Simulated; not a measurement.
**In2O3 (Ia-3) as a reference phase**

A reference phase for chemical potentials: In2O3 (Ia-3).

Program: an electronic-structure code. Level of theory: plane-wave PAW DFT, r2SCAN; relaxation of a reference phase for chemical potentials; PAW set soft_1. Results are calculated unless marked as measured.

### 1. The starting structure

Symmetry: Ia-3, No. 206, cubic system. Conventional cell: a = 10.177 Å, b = 10.177 Å, c = 10.177 Å, α = 90.00°, β = 90.00°, γ = 90.00°. In has 6 O at 2.14 to 2.23 Å nearest. In has 6 O at 2.19 Å nearest. Nearest to O lie 4 In at 2.14 to 2.23 Å. Farther neighbours and most contacts between anions are not listed.

### 2. Reference phase

Lattice and positions are set free, within the symmetry that the program keeps.

The input, r2scan/input.yaml:

```yaml
crystal:
  lattice:
    - [-5.0883616, 5.0883616, 5.0883616]
    - [5.0883616, -5.0883616, 5.0883616]
    - [5.0883616, 5.0883616, -5.0883616]
  atoms:
    - { symbol: In, position: [0.28402222, 0.53402222, 0.75] }
    - { symbol: In, position: [0.71597778, 0.46597778, 0.25] }
    - { symbol: In, position: [0.0, 0.5, 0.0] }
    - { symbol: In, position: [0.0, 0.0, 0.5] }
    - { symbol: In, position: [0.75, 0.28402222, 0.53402222] }
    - { symbol: In, position: [0.25, 0.71597778, 0.46597778] }
    - { symbol: In, position: [0.78402222, 0.03402222, 0.75] }
    - { symbol: In, position: [0.21597778, 0.96597778, 0.25] }
    - { symbol: In, position: [0.53402222, 0.75, 0.28402222] }
    - { symbol: In, position: [0.75, 0.78402222, 0.03402222] }
    - { symbol: In, position: [0.5, 0.0, 0.0] }
    - { symbol: In, position: [0.5, 0.5, 0.5] }
    - { symbol: In, position: [0.25, 0.21597778, 0.96597778] }
    - { symbol: In, position: [0.46597778, 0.25, 0.71597778] }
    - { symbol: In, position: [0.96597778, 0.25, 0.21597778] }
    - { symbol: In, position: [0.03402222, 0.75, 0.78402222] }
    - { symbol: O, position: [0.53688783, 0.77215063, 0.54476352] }
    - { symbol: O, position: [0.77215063, 0.54476352, 0.53688783] }
    - { symbol: O, position: [0.50787569, 0.2352628, 0.96311217] }
    - { symbol: O, position: [0.77261289, 0.72784937, 0.2647372] }
    - { symbol: O, position: [0.22784937, 0.45523648, 0.46311217] }
    - { symbol: O, position: [0.27261289, 0.00787569, 0.04476352] }
    - { symbol: O, position: [0.45523648, 0.46311217, 0.22784937] }
    - { symbol: O, position: [0.95523648, 0.72738711, 0.99212431] }
    - { symbol: O, position: [0.7352628, 0.22738711, 0.27215063] }
    - { symbol: O, position: [0.96311217, 0.50787569, 0.2352628] }
    - { symbol: O, position: [0.2352628, 0.96311217, 0.50787569] }
    - { symbol: O, position: [0.04476352, 0.27261289, 0.00787569] }
    - { symbol: O, position: [0.03688783, 0.49212431, 0.7647372] }
    - { symbol: O, position: [0.72738711, 0.99212431, 0.95523648] }
    - { symbol: O, position: [0.27215063, 0.7352628, 0.22738711] }
    - { symbol: O, position: [0.99212431, 0.95523648, 0.72738711] }
    - { symbol: O, position: [0.72784937, 0.2647372, 0.77261289] }
    - { symbol: O, position: [0.2647372, 0.77261289, 0.72784937] }
    - { symbol: O, position: [0.22738711, 0.27215063, 0.7352628] }
    - { symbol: O, position: [0.49212431, 0.7647372, 0.03688783] }
    - { symbol: O, position: [0.00787569, 0.04476352, 0.27261289] }
    - { symbol: O, position: [0.7647372, 0.03688783, 0.49212431] }
    - { symbol: O, position: [0.54476352, 0.53688783, 0.77215063] }
    - { symbol: O, position: [0.46311217, 0.22784937, 0.45523648] }
basis:
  ecutwfc: 500
  xc_grid: 2
hamiltonian:
  xc: r2scan
  pseudopotentials: { kind: paw, paw: { folder: soft_1 } }
kpoints:
  mp_grid: { grid: [4, 4, 4] }
scf:
  occupations: { method: fermi_dirac, width: 0.01 }
  max_iter: 150
output:
  forces: true
  stress: true
relax:
  f_tol: 0.01
  max_steps: 60
  cell: {}
checkpoint:
  write: "../r2scan.run"
  compress: false
  write_wavefunctions: false
  write_every: 100000
```

On the command line:

```
$ dft run input.yaml --threads 4 --pin off --max-ram 6594MiB --backend cpu --events-out ev --progress --plain --runs-dir out
```

Numbers of over 12 decimals in the logs are rounded to 6 here.

What it wrote:

```text
[... repeated set-up lines and file paths are left out, and long positions are rounded to six places ...]
Engine: dft, aarch64-unknown-linux-gnu
Pseudopotentials: kind: paw
Pseudopotential: In, paw, valence charge 13, recommended cutoff 500 eV (meta_gga), soft_1/In.paw
Pseudopotential: O, paw, valence charge 6, recommended cutoff 500 eV (meta_gga), soft_1/O.paw
Functional definition: r2SCAN
  parameter k0 = 0.174
  parameter k1 = 0.065
  parameter a1 = 4.9479
  exchange = r2scan_x(k0 = k0, k1 = k1, a1 = a1)
  correlation = r2scan_c
Crystal: 40 atoms, lattice volume = 526.980 Å³
Basis set: ecut = 500 eV, 13451 PW (Γ), exchange–correlation on 144×144×144 points (8 copies of the dense FFT grid, shifted against one another)
Bands: 216, of which v1, the nominal top of the filled ones, is band 176 counted from 1 (175 counted from 0)
Symmetry: 24 space group operations
Space group: Ia-3 (ITA 206), of the structure as read, at distance tolerance 8.1e-5 Å
k-points: 8 of 64
Non-local potential: In, projectors of the file, l = 0: 2, l = 1: 2, l = 2: 2, l = 3: 1
Non-local potential: O, projectors of the file, l = 0: 2, l = 1: 2, l = 2: 1
PAW form: soft (Blöchl's): semilocal exchange-correlation on the pseudo side does not see the compensation charge
PAW frozen core: In, regenerated for the run's functional (the file was generated under x = pbe(κ = 0.804, μ = 0.219515), c = pbe(β = 0.066725))
PAW frozen core: O, regenerated for the run's functional (the file was generated under x = pbe(κ = 0.804, μ = 0.219515), c = pbe(β = 0.066725))
PAW one-centre angular grid: In, 590 points (default); XC on 160 Gauss nodes
PAW one-centre angular grid: O, 302 points (default); XC on 160 Gauss nodes
Initial density: superposition of atomic densities (chi_scale 0.1, normalization cell, long waves kept (reshape's long-wave potential 0.01 eV rms))
Initial wavefunctions: pseudopotential atomic-orbital guess
Functional: x = r2scan, c = r2scan; τ floored in thin density (d = 2e-4 eV/Å³)
SCF iter   1: F=—  HF=-103450.990712 eV  |F-HF|=—  |Δ(HF+E_count)|=         —  Δρ=7.25e-2  dr2=2.15e1  dr2_τ=1.91e0  ethr=3.10e-3  ⟨swp⟩=5.9  Hψ=6411  notcnv=0  defer=17
preconditioner: auto → Resta (q_TF=auto, 2.551 Å⁻¹)  ε∞=4.0  [insulator: Δε(μ)=1.821 eV  Ē_g=17.642 eV  σ=0.010 eV  W_gap=1.00  n_scr=140 (ndim 8)  ℏωp=30.3 eV  f_vac=0.000  D(μ)=0.00/eV (n_scr^D=0)  ε∞_Penn≈4.0]
SCF iter   2: F=—  HF=-103447.996603 eV  |F-HF|=—  |Δ(HF+E_count)|=    2.99e0  Δρ=3.77e-2  dr2=5.34e0  dr2_τ=2.52e-1  ethr=3.10e-3  ⟨swp⟩=3.0  Hψ=3439  notcnv=0  defer=281
SCF iter   3: F=—  HF=-103447.651807 eV  |F-HF|=—  |Δ(HF+E_count)|=   3.45e-1  Δρ=8.05e-3  dr2=4.79e-1  dr2_τ=3.96e-2  ethr=1.52e-3  ⟨swp⟩=3.0  Hψ=2702  notcnv=0  defer=185
automatic band count: iteration 3 solves 204 bands in place of 216: the levels show a gap, and the empty bands left out lie too high to hold charge; the band table lists the bands solved (type scf.n_extra_bands for more)
SCF iter   4: F=—  HF=-103447.600004 eV  |F-HF|=—  |Δ(HF+E_count)|=   5.18e-2  Δρ=3.61e-3  dr2=5.22e-2  dr2_τ=6.05e-3  ethr=1.36e-4  ⟨swp⟩=2.0  Hψ=2888  notcnv=0  defer=185
SCF iter   5: F=—  HF=-103447.603829 eV  |F-HF|=—  |Δ(HF+E_count)|=   3.82e-3  Δρ=9.41e-4  dr2=5.28e-3  dr2_τ=1.25e-4  ethr=1.48e-5  ⟨swp⟩=2.0  Hψ=2062  notcnv=0  defer=185
SCF iter   6: F=—  HF=-103447.604930 eV  |F-HF|=—  |Δ(HF+E_count)|=   1.10e-3  Δρ=1.83e-4  dr2=1.53e-4  dr2_τ=1.28e-5  ethr=1.50e-6  ⟨swp⟩=2.8  Hψ=2662  notcnv=0  defer=185
SCF iter   7: F=—  HF=-103447.604960 eV  |F-HF|=—  |Δ(HF+E_count)|=   3.01e-5  Δρ=3.39e-5  dr2=6.11e-6  dr2_τ=2.76e-7  ethr=4.34e-8  ⟨swp⟩=2.0  Hψ=2801  notcnv=0  defer=185
SCF iter   8: F=—  HF=-103447.605430 eV  |F-HF|=—  |Δ(HF+E_count)|=   4.70e-4  Δρ=4.60e-6  dr2=1.38e-7  dr2_τ=6.73e-9  ethr=1.74e-9  ⟨swp⟩=2.0  Hψ=3010  notcnv=0  defer=185
SCF iter   9: F=-103447.605431 eV  HF=-103447.605431 eV  |F-HF|=3.06e-10  |Δ(HF+E_count)|=   1.26e-8  Δρ=9.02e-7  dr2=6.70e-9  dr2_τ=1.95e-10  ethr=2.84e-11  ⟨swp⟩=4.0  Hψ=4593  notcnv=0
SCF 1 converged in 9 iterations: F = -103447.605431 eV  dr2 = 6.70e-9
  greatest PAW one-centre occupation: 0.990 electrons in one spin orbital (limit 2), on the In atom at site 10 (counted from 0), in its partial waves of l = 2
relax step   1: F+E_penalty+E_count = -103447.60543051 eV  Δ(F+E_penalty+E_count) = +0.000e0 eV  max|allowed force component| = 2.024e-2 eV/Å  Δτ_max = 0.0000 Å  P = -0.861 GPa  Ω = 526.980 Å³  (9 SCF iters, dr2 threshold 1.00e-7 eV, accepted)
[... the SCF cycles and remarks between the steps are left out from here to the last step ...]
relax step   2: F+E_penalty+E_count = -103447.61402739 eV  Δ(F+E_penalty+E_count) = -8.597e-3 eV  max|allowed force component| = 9.758e-3 eV/Å  Δτ_max = 0.0016 Å  P = +0.124 GPa  Ω = 523.990 Å³  energy of the carried Pulay correction = +1.293e-3 eV  (6 SCF iters, dr2 threshold 1.85e-6 eV, accepted)
relax step   3: F+E_penalty+E_count = -103447.61406903 eV  Δ(F+E_penalty+E_count) = -4.164e-5 eV  max|allowed force component| = 3.845e-3 eV/Å  Δτ_max = 0.0009 Å  P = +0.000 GPa  Ω = 524.365 Å³  energy of the carried Pulay correction = +1.130e-3 eV  (6 SCF iters, dr2 threshold 3.82e-8 eV, accepted)
Initial wavefunctions: pseudopotential atomic-orbital guess (no wavefunctions were taken with the density)
iter 1 solved again at ethr=7.10e-9 eV; its pass at ethr=3.10e-3 eV (dr2=2.50e-5 eV) is discarded
SCF iter   1: F=—  HF=-103447.613127 eV  |F-HF|=—  |Δ(HF+E_count)|=         —  Δρ=1.20e-5  dr2=7.42e-8  dr2_τ=2.67e-7  ethr=7.10e-9  ⟨swp⟩=4.2  Hψ=12572  notcnv=0
SCF iter   2: F=—  HF=-103447.613133 eV  |F-HF|=—  |Δ(HF+E_count)|=   6.76e-6  Δρ=6.25e-6  dr2=2.12e-8  dr2_τ=2.29e-8  ethr=2.11e-11  ⟨swp⟩=2.0  Hψ=3112  notcnv=0
SCF iter   3: F=—  HF=-103447.613134 eV  |F-HF|=—  |Δ(HF+E_count)|=   4.30e-8  Δρ=7.27e-7  dr2=1.43e-9  dr2_τ=2.83e-10  ethr=6.02e-12  ⟨swp⟩=2.0  Hψ=3136  notcnv=0
SCF iter   4: F=-103447.613134 eV  HF=-103447.613134 eV  |F-HF|=0.00e0  |Δ(HF+E_count)|=  1.46e-11  Δρ=1.16e-7  dr2=5.40e-11  dr2_τ=9.49e-12  ethr=1.00e-12  ⟨swp⟩=4.0  Hψ=5144  notcnv=0
SCF 4 converged in 4 iterations: F = -103447.613134 eV  dr2 = 5.40e-11
relax step   4: F+E_penalty+E_count = -103447.61313350 eV  Δ(F+E_penalty+E_count) = +9.355e-4 eV  max|allowed force component| = 3.843e-3 eV/Å  Δτ_max = 0.0000 Å  P = +0.002 GPa  Ω = 524.365 Å³  stress off target by 1.57e-3 GPa  SCF on the basis re-selected at this cell (its energy is not comparable with the rows above)  (4 SCF iters)
basis re-selected at this cell: Δ(F+E_penalty+E_count) = +9.355e-4 eV, ΔP = +0.001 GPa vs the last step (what re-selecting the basis moved, of the pressure what is left beyond the Pulay correction that the steps carried, after the strain that the cell walked [...]
SCF converged after 4 iterations
Free energy (F): -103447.613134 eV
Harris-Foulkes:  -103447.613134 eV  (|F-HF|=0.00e0)
Internal energy: -103447.613134 eV  (E = F + TS)
E sigma→0 (E₀):  -103447.613134 eV
Fermi energy:    9.134911 eV
--- Per-component energies (eV) ---
  E_band       = -224.499801
  E_kinetic    = 7604.684796
  E_local      = -23490.059582  (includes V_loc(G=0)·N_el)
  E_nonlocal   = 6530.283369
  E_hartree    = 9295.786047
  E_xc         = -3781.097123
  E_vxc        = -3923.873031  (∫ρ·V_xc dr)
  E_paw        = -71809.340734  (= ΣΔE_a)
  E_vpaw       = -5790.219775  (= ΣTr[D̂ρ^β])
  E_aug_tail   = 0.006654  (compensation charges beyond the density's cutoff)
  E_vtau       = 253.105199  (kinetic-family band-sum trace: ∫τ·v_τ [+ j·A + Jᵃ·Aᵃ] dr)
  E_ewald      = -27812.558767
  E_core_change = 14.682206  (= ΣΔE_core)
  E_smearing   = -0.000000  (= −TS)
  E_closure    = 0.000000  (closes the sum)
  Σ components = -103447.613134   (vs F -103447.613134, Δ=0.00e0)
--- Forces (eV/Å), atoms counted from 1 ---
  atom   1  In     0.00000000     0.00000000    -0.00357069
  atom   2  In    -0.00000000     0.00000000     0.00357069
  atom   3  In     0.00000000    -0.00000000    -0.00000000
  atom   4  In     0.00000000    -0.00000000     0.00000000
  atom   5  In    -0.00357069     0.00000000     0.00000000
  atom   6  In     0.00357069     0.00000000     0.00000000
  atom   7  In     0.00000000    -0.00000000    -0.00357069
  atom   8  In     0.00000000     0.00000000     0.00357069
  atom   9  In    -0.00000000    -0.00357069    -0.00000000
  atom  10  In    -0.00357069     0.00000000     0.00000000
  atom  11  In     0.00000000     0.00000000    -0.00000000
  atom  12  In     0.00000000    -0.00000000    -0.00000000
  atom  13  In     0.00357069    -0.00000000    -0.00000000
  atom  14  In     0.00000000     0.00357069     0.00000000
  atom  15  In     0.00000000     0.00357069    -0.00000000
  atom  16  In    -0.00000000    -0.00357069     0.00000000
  atom  17  O      0.00384280     0.00207318    -0.00051925
  atom  18  O      0.00207318    -0.00051925     0.00384280
  atom  19  O     -0.00207318     0.00051925     0.00384280
  atom  20  O     -0.00384280     0.00207318     0.00051925
  atom  21  O     -0.00207318     0.00051925    -0.00384280
  atom  22  O      0.00384280     0.00207318     0.00051925
  atom  23  O      0.00051925    -0.00384280    -0.00207318
  atom  24  O     -0.00051925    -0.00384280    -0.00207318
  atom  25  O     -0.00051925     0.00384280    -0.00207318
  atom  26  O      0.00384280    -0.00207318     0.00051925
  atom  27  O      0.00051925     0.00384280    -0.00207318
  atom  28  O      0.00051925     0.00384280     0.00207318
  atom  29  O     -0.00384280     0.00207318    -0.00051925
  atom  30  O     -0.00384280    -0.00207318    -0.00051925
  atom  31  O     -0.00207318    -0.00051925     0.00384280
  atom  32  O     -0.00207318    -0.00051925    -0.00384280
  atom  33  O      0.00207318     0.00051925    -0.00384280
  atom  34  O      0.00051925    -0.00384280     0.00207318
  atom  35  O      0.00384280    -0.00207318    -0.00051925
  atom  36  O      0.00207318    -0.00051925    -0.00384280
  atom  37  O      0.00207318     0.00051925     0.00384280
  atom  38  O     -0.00051925    -0.00384280     0.00207318
  atom  39  O     -0.00051925     0.00384280     0.00207318
  atom  40  O     -0.00384280    -0.00207318     0.00051925
  max |Σ_I F_I| component: 3.04e-18 eV/Å
--- Stress (GPa, compression-positive) ---
        0.001575      -0.000000      -0.000000
       -0.000000       0.001575      -0.000000
       -0.000000      -0.000000       0.001575
  P = ⅓ Tr σ = 0.0016 GPa (0.016 kbar)
--- Relaxed structure (3 steps of the walk, 3 accepted, 1 SCFs on fresh bases) ---
  F+E_penalty+E_count = -103447.61313350 eV   max|allowed force component| = 3.843e-3 eV/Å   (the final SCF, on the basis selected at the relaxed cell)
  cell:  # Å, volume = 524.3654 Å³
    - [-5.079933, 5.079933, 5.079933]
    - [5.079933, -5.079933, 5.079933]
    - [5.079933, 5.079933, -5.079933]
  atoms:
    - { symbol: In, position: [0.283953, 0.533953, 0.75] }
    - { symbol: In, position: [0.716047, 0.466047, 0.250000] }
    - { symbol: In, position: [0.0, 0.5, 0.0] }
    - { symbol: In, position: [0.0, 0.0, 0.5] }
    - { symbol: In, position: [0.75, 0.283953, 0.533953] }
    - { symbol: In, position: [0.250000, 0.716047, 0.466047] }
    - { symbol: In, position: [0.783953, 0.033953, 0.750000] }
    - { symbol: In, position: [0.216047, 0.966047, 0.250000] }
    - { symbol: In, position: [0.533953, 0.75, 0.283953] }
    - { symbol: In, position: [0.750000, 0.783953, 0.033953] }
    - { symbol: In, position: [0.5, 0.0, 0.0] }
    - { symbol: In, position: [0.5, 0.5, 0.5] }
    - { symbol: In, position: [0.250000, 0.216047, 0.966047] }
    - { symbol: In, position: [0.466047, 0.25, 0.716047] }
    - { symbol: In, position: [0.966047, 0.250000, 0.216047] }
    - { symbol: In, position: [0.033953, 0.750000, 0.783953] }
    - { symbol: O, position: [0.536812, 0.772271, 0.544724] }
    - { symbol: O, position: [0.772271, 0.544724, 0.536812] }
    - { symbol: O, position: [0.507912, 0.235459, 0.963188] }
    - { symbol: O, position: [0.772453, 0.727729, 0.264541] }
    - { symbol: O, position: [0.227729, 0.455276, 0.463188] }
    - { symbol: O, position: [0.272453, 0.007912, 0.044724] }
    - { symbol: O, position: [0.455276, 0.463188, 0.227729] }
    - { symbol: O, position: [0.955276, 0.727547, 0.992088] }
    - { symbol: O, position: [0.735459, 0.227547, 0.272271] }
    - { symbol: O, position: [0.963188, 0.507912, 0.235459] }
    - { symbol: O, position: [0.235459, 0.963188, 0.507912] }
    - { symbol: O, position: [0.044724, 0.272453, 0.007912] }
    - { symbol: O, position: [0.036812, 0.492088, 0.764541] }
    - { symbol: O, position: [0.727547, 0.992088, 0.955276] }
    - { symbol: O, position: [0.272271, 0.735459, 0.227547] }
    - { symbol: O, position: [0.992088, 0.955276, 0.727547] }
    - { symbol: O, position: [0.727729, 0.264541, 0.772453] }
    - { symbol: O, position: [0.264541, 0.772453, 0.727729] }
    - { symbol: O, position: [0.227547, 0.272271, 0.735459] }
    - { symbol: O, position: [0.492088, 0.764541, 0.036812] }
    - { symbol: O, position: [0.007912, 0.044724, 0.272453] }
    - { symbol: O, position: [0.764541, 0.036812, 0.492088] }
    - { symbol: O, position: [0.544724, 0.536812, 0.772271] }
    - { symbol: O, position: [0.463188, 0.227729, 0.455276] }
```

Wall time 2.1 min (4 threads of Arm Neoverse V1, shared host); peak memory 3.4 GiB.

Relaxation path:

```tsv
step	energy less that of the first step (eV)	largest force component (eV/Å)	pressure (GPa)	volume (Å³)
1	0.0000	0.0202	-0.86	526.98
2	-0.0086	0.0098	0.12	523.99
3	-0.0086	0.0038	0.00	524.37
4*	-0.0077	0.0038	0.00	524.37
```

Relaxation steps marked * repeat the geometry before them on a plane-wave basis chosen anew for their cell, so energy and pressure can jump there.

Forces are held to the 24 operations that the run works with; a distortion that breaks them can't arise in this run.

```tsv
conventional cell, symmetrised	before	after	change
a (Å)	10.177	10.160	-0.2 %
b (Å)	10.177	10.160	-0.2 %
c (Å)	10.177	10.160	-0.2 %
volume (Å³/atom)	13.17	13.11	-0.5 %
```

Final coordinates:

```xyz
40
Lattice="-5.0799 5.0799 5.0799 5.0799 -5.0799 5.0799 5.0799 5.0799 -5.0799" Properties=species:S:1:pos:R:3 pbc="T T T"
In    5.0799    2.5400    0.3450
In    0.0000    2.5400    4.7350
In    2.5400   -2.5400    2.5400
In    2.5400    2.5400   -2.5400
In    0.3450    5.0799    2.5400
In    4.7350    0.0000    2.5400
In    0.0000    7.6199    0.3450
In    5.0799   -2.5400    4.7350
In    2.5400    0.3450    5.0799
In    0.3450    0.0000    7.6199
In   -2.5400    2.5400    2.5400
In    2.5400    2.5400    2.5400
In    4.7350    5.0799   -2.5400
In    2.5400    4.7350    0.0000
In   -2.5400    4.7350    5.0799
In    7.6199    0.3450    0.0000
O     3.9633    1.5710    3.8829
O     1.5710    3.8829    3.9633
O     3.5089    6.2770   -1.1167
O     1.1167    1.5710    6.2770
O     3.5089    1.1970    1.1167
O    -1.1167    1.5710    1.1970
O     1.1970    1.1167    3.5089
O     3.8829    6.1966    3.5089
O    -1.1970    3.9633    3.5089
O    -1.1167    3.5089    6.2770
O     6.2770   -1.1167    3.5089
O     1.1970   -1.1167    1.5710
O     6.1966    1.5710   -1.1970
O     6.1966    3.5089    3.8829
O     3.5089   -1.1970    3.9633
O     3.5089    3.8829    6.1966
O     1.5710    6.2770    1.1167
O     6.2770    1.1167    1.5710
O     3.9633    3.5089   -1.1970
O     1.5710   -1.1970    6.1966
O     1.5710    1.1970   -1.1167
O    -1.1970    6.1966    1.5710
O     3.8829    3.9633    1.5710
O     1.1167    3.5089    1.1970
```

This step gave:

```
energy per atom on the program's zero : -2586.1903 eV
```

### 3. Outcome

| Property | Result |
| --- | --- |
| formation energy from In (body-centred tetragonal) and O (O2 molecule) | -1.844 eV/atom |
| volume per atom, start and end | 13.17 and 13.11 Å³ |
| cell vectors at the end, lengths | 8.799, 8.799, 8.799 Å |

In words: The cell shrank by 0.5 % in volume. The energy per atom is on the program's own zero and has a meaning only in differences between runs alike.

[Logs are printed without paths, hosts, clocks, repeated set-up lines and the standing remarks that a program may print on its own settings, such as how far it seeks lower states.]

[Elemental Th, Pa, Ac and Ra were run at their measured lattice, without relaxation.]

[Hosts, paths, dates, database ids (printed as entryN), source tags and the programs' standing remarks are cut or masked in the printed files.]
